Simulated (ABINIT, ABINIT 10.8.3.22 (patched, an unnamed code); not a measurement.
**Quasiparticle gap of BN (Qingsongite) in ABINIT**

Aim: the G0W0 gap of BN (Qingsongite) on LDA, step by step.

Main program and level: ABINIT 10.8.3.22 (patched build); LDA and many-body steps on it, plane waves.

## (1) Starting point

The structure is cubic, space group F-43m (No. 216). The conventional cell has a = 3.615 Å, b = 3.615 Å, c = 3.615 Å, α = 90.00°, β = 90.00°, γ = 90.00°. Nearest to B lie 4 N at 1.57 Å. Nearest to N lie 4 B at 1.57 Å. Farther neighbours and most contacts between anions are not listed.

The cell and positions come from the Crystallography Open Database and are kept as given unless a step says otherwise.

## (2) Ground state

This step: ABINIT 10.8.3.22 (patched build); DFT, LDA, plane waves, norm-conserving pseudopotentials.

The ground-state density comes first.

Input file run.abi:

```
acell 3*1.0 Angstrom
rprim 
  -0.000000000000 1.807500000000 1.807500000000
  1.807500000000 0.000000000000 1.807500000000
  1.807500000000 1.807500000000 -0.000000000000
ntypat 2
znucl 5 7
natom 2
typat 1 2
xred 
  0.000000000000 0.000000000000 0.000000000000
  0.250000000000 0.250000000000 0.250000000000
pp_dirpath "pseudos"
pseudos "B.upf, N.upf"
ecut 36
ngkpt 10 10 10
nshiftk 1
shiftk 0 0 0
kptopt 1
chksymbreak 0
nband 9
occopt 1
tolvrs 1e-10
nstep 60
prtwf 0
optforces 0
optstress 0
indata_prefix "in"
outdata_prefix "out"
tmpdata_prefix "tmp"
```

Started as:

```sh
abinit run.abi > log
```

Numbers of over 12 decimals in the logs are rounded to 6 here.

What it wrote:

```text
.Version 10.8.3.22 of ABINIT. v10.8.2 released Aug 2026.

 Symmetries : space group F-4 3 m (#216); Bravais cF (face-center cubic)
================================================================================
 Values of the parameters that define the memory need of the present run
     intxc =       0    ionmov =       0      iscf =       7    lmnmax =       4
     lnmax =       4     mgfft =      30  mpssoang =       2    mqgrid =    3001
     natom =       2  nloc_mem =       1    nspden =       1   nspinor =       1
    nsppol =       1      nsym =      24    n1xccc =    2501    ntypat =       2
    occopt =       1   xclevel =       1
-    mband =           9        mffmem =           1         mkmem =          47
       mpw =         845          nfft =       27000          nkpt =          47
================================================================================
  Rough estimation (10% accuracy) of disk space for files :
================================================================================

--------------------------------------------------------------------------------
------------- Echo of variables that govern the present computation ------------
--------------------------------------------------------------------------------
 -outvars: echo values of preprocessed input variables --------
            acell      1.8897261259E+00  1.8897261259E+00  1.8897261259E+00 Bohr

      chksymbreak           0
             ecut      3.60000000E+01 Hartree
-          fftalg         112

              ixc       -1012
              kpt      0.00000000E+00  0.00000000E+00  0.00000000E+00
                       1.00000000E-01  0.00000000E+00  0.00000000E+00
                       2.00000000E-01  0.00000000E+00  0.00000000E+00
                       3.00000000E-01  0.00000000E+00  0.00000000E+00
                       4.00000000E-01  0.00000000E+00  0.00000000E+00
                       5.00000000E-01  0.00000000E+00  0.00000000E+00
                       1.00000000E-01  1.00000000E-01  0.00000000E+00
                       2.00000000E-01  1.00000000E-01  0.00000000E+00
                       3.00000000E-01  1.00000000E-01  0.00000000E+00
   [... 36 further rows ...]
                      -3.00000000E-01  4.00000000E-01  2.00000000E-01
                      -3.00000000E-01  5.00000000E-01  2.00000000E-01
         kptrlatt       10    0    0      0   10    0      0    0   10
          kptrlen      4.83050094E+01
P           mkmem          47
            natom           2
            nband           9
            ngfft          30      30      30
             nkpt          47
            nstep          60
             nsym          24
           ntypat           2
              occ      2.000000  2.000000  2.000000  2.000000  0.000000  0.000000
[...]
optforces           0
        optstress           0
            prtwf           0
            rprim     -0.0000000000E+00  1.8075000000E+00  1.8075000000E+00
[...]
spgroup         216

           tolvrs      1.00000000E-10

             xred      0.0000000000E+00  0.0000000000E+00  0.0000000000E+00
[...]
znucl        5.00000    7.00000

================================================================================

 chkinp: Checking input parameters for consistency.

================================================================================
== DATASET  1 ==================================================================
-   mpi_nproc: 1, omp_nthreads: -1 (-1 if OMP is not activated)

--- !DatasetInfo
iteration_state: {dtset: 1, }
dimensions: {natom: 2, nkpt: 47, mband: 9, nsppol: 1, nspinor: 1, nspden: 1, mpw: 845, }
cutoff_energies: {ecut:  36.0, pawecutdg:  -1.0, }
electrons: {nelect:   8.00000000E+00, charge:   0.00000000E+00, occopt:   1.00000000E+00, tsmear:   1.00000000E-02, }

 Real(R)+Recip(G) space primitive vectors, cartesian coordinates (Bohr,Bohr^-1):
 R(1)=  0.0000000  3.4156800  3.4156800  G(1)= -0.1463837  0.1463837  0.1463837
 R(2)=  3.4156800  0.0000000  3.4156800  G(2)=  0.1463837 -0.1463837  0.1463837
 R(3)=  3.4156800  3.4156800  0.0000000  G(3)=  0.1463837  0.1463837 -0.1463837
 Unit cell volume ucvol=  7.9700586E+01 bohr^3
 Angles (23,13,12)=  6.00000000E+01  6.00000000E+01  6.00000000E+01 degrees

 getcut: wavevector=  0.0000  0.0000  0.0000  ngfft=  30  30  30
         ecut(hartree)=     36.000   => boxcut(ratio)=   2.30194

 getcut : COMMENT -
  Note that boxcut > 2.2 ; recall that boxcut=Gcut(box)/Gcut(sphere) = 2
  is sufficient for exact treatment of convolution.
  Such a large boxcut is a waste : you could raise ecut
  e.g. ecut=   47.690509 Hartrees makes boxcut=2

--- Pseudopotential description ------------------------------------------------
- B Generated using ONCVPSP code by D. R. Hamann
-  5.00000   3.00000  180309                  znucl, zion, pspdat
12 -1012 1 -1 1498                            pspcod,pspxc,lmax,lloc,mmax
     nproj     2     2
  pspatm : epsatm=    3.19369156
         --- l  ekb(1:nproj) -->
[...]
pspatm: atomic psp has been read  and splines computed

- N Generated using ONCVPSP code by D. R. Hamann
-  7.00000   5.00000  180309                  znucl, zion, pspdat
12 -1012 1 -1 1058                            pspcod,pspxc,lmax,lloc,mmax
     nproj     2     2
  pspatm : epsatm=    5.30777321
         --- l  ekb(1:nproj) -->
[...]
1   -4.361519   -1.032581
 pspatm: atomic psp has been read  and splines computed

   6.80117181E+01                                ecore*ucvol(ha*bohr**3)
--------------------------------------------------------------------------------

_setup2: Arith. and geom. avg. npw (full set) are     822.053     822.026

================================================================================

--- !BeginCycle
iteration_state: {dtset: 1, }
solver: {iscf: 7, nstep: 60, nline: 4, wfoptalg: 0, }
tolerances: {tolvrs: 1.00E-10, }

     iter   Etot(hartree)      deltaE(h)  residm     vres2
 ETOT  1  -13.373554539444    -1.337E+01 1.869E-01 1.738E+02
 ETOT  2  -13.391633272754    -1.808E-02 9.444E-03 1.256E+02
 ETOT  3  -13.425109141039    -3.348E-02 4.998E-03 7.355E-01
 ETOT  4  -13.425279588231    -1.704E-04 5.349E-03 1.834E-03
 ETOT  5  -13.425279820483    -2.323E-07 8.607E-04 3.082E-05
 ETOT  6  -13.425279826115    -5.633E-09 7.308E-04 1.019E-06
 ETOT  7  -13.425279826320    -2.047E-10 5.727E-04 1.030E-09
 ETOT  8  -13.425279826320    -1.315E-13 6.420E-04 5.655E-12

 At SCF step    8       vres2   =  5.66E-12 < tolvrs=  1.00E-10 =>converged.

--- !ResultsGS
iteration_state: {dtset: 1, }
comment   : Summary of ground state results
lattice_vectors:
- [ -0.0000000,   3.4156800,   3.4156800, ]
- [  3.4156800,   0.0000000,   3.4156800, ]
- [  3.4156800,   3.4156800,  -0.0000000, ]
lattice_lengths: [   4.83050,    4.83050,    4.83050, ]
lattice_angles: [ 60.000,  60.000,  60.000, ] # degrees, (23, 13, 12)
lattice_volume:   7.9700586E+01
convergence: {deltae: -1.315E-13, res2:  5.655E-12, residm:  6.420E-04, diffor:  0.000E+00, }
etotal    :  -1.34252798E+01
entropy   :   0.00000000E+00
fermie    :   2.94210603E-01
cartesian_stress_tensor: null
pressure_GPa: null
xred      :
- [  0.0000E+00,   0.0000E+00,   0.0000E+00,  B]
- [  2.5000E-01,   2.5000E-01,   2.5000E-01,  N]
cartesian_forces: null
force_length_stats: {min: null, max: null, mean: null, }

 Integrated electronic density in atomic spheres:
 ------------------------------------------------
 Atom  Sphere_radius  Integrated_density
    1        2.00000          3.31747834
    2        2.00000          5.72805975
================================================================================

 ----iterations are completed or convergence reached----

 Mean square residual over all n,k,spin=   26.307E-07; max=  64.199E-05
 reduced coordinates (array xred) for    2 atoms
       0.000000000000      0.000000000000      0.000000000000
       0.250000000000      0.250000000000      0.250000000000
 rms dE/dt=  0.0000E+00; max dE/dt=  0.0000E+00; dE/dt below (all hartree)
    1       0.000000000000      0.000000000000      0.000000000000
    2       0.000000000000      0.000000000000      0.000000000000

 cartesian coordinates (angstrom) at end:
    1      0.000000     0.000000     0.000000
    2      0.903750     0.903750     0.903750
 length scales=  1.889726125908  1.889726125908  1.889726125908 bohr
              =  1.000000000000  1.000000000000  1.000000000000 angstroms
 prteigrs : about to open file out_EIG
 Fermi (or HOMO) energy (hartree) =   0.29421   Average Vxc (hartree)=  -0.48548
 Eigenvalues (hartree) for nkpt=  47  k points:
 kpt#   1, nband=  9, wtk=  0.00100, kpt=  0.0000  0.0000  0.0000 (reduced coord)
  -0.44300    0.29421    0.29421    0.29421    0.61568    0.61568    0.61568    0.67793
   1.19366
 prteigrs : prtvol=0 or 1, do not print more k-points.

--- !EnergyTerms
iteration_state     : {dtset: 1, }
comment             : Components of total free energy in Hartree
kinetic             :  9.44478844231262E+00
hartree             :  1.77271654246147E+00
xc                  : -4.35042966599806E+00
Ewald energy        : -1.31703929426445E+01
psp_core            :  8.53340249781675E-01
local_psp           : -6.80784439827319E+00
non_local_psp       : -1.16745805396034E+00
total_energy        : -1.34252798263203E+01
total_energy_eV     : -3.65320474814379E+02
band_energy         :  5.51228754875553E-02

== END DATASET(S) ==============================================================
================================================================================

 -outvars: echo values of variables after computation  --------
           etotal     -1.3425279826E+01
            nband           9
             nkpt          47
          spgroup         216
 [... the other variables as echoed above ...]

 Calculation completed.
```

Run time: 10 s. Hardware: 1 MPI rank of Arm Neoverse V1, shared host; peak memory 0.06 GiB.

This step gave:

```
total energy               : -365.3205 eV
gap                        : 4.420 eV
k of the valence top       : 0, 0, 0
k of the conduction bottom : 0.5, 0.5, 0
least direct gap           : 8.748 eV
```

The gap is indirect, with the least direct gap 4.33 eV higher.

(Continued in part 2 of 3.)

[Paths, hosts, dates, memory and timing lines, banners, echoed tables and standing remarks are left out of the program output.]

[Logs are printed without paths, hosts, clocks, repeated set-up lines and the standing remarks that a program may print on its own settings, such as how far it seeks lower states.]

[Runs of the session that timed out or met a known fault of the program may be left out.]

[Hosts, paths, dates, database ids (printed as entryN), source tags and the programs' standing remarks are cut or masked in the printed files.]

[G0W0 gaps are taken among the corrected bands and points alone; a level outside them can change the order at an edge.]

[Where the unnamed code stands beside ABINIT at settings called matched, ABINIT's density can come from a denser mesh and the files from another edition; pairs whose starting gaps differed by over 0.03 eV were left out, so agreement reads better than it is.]
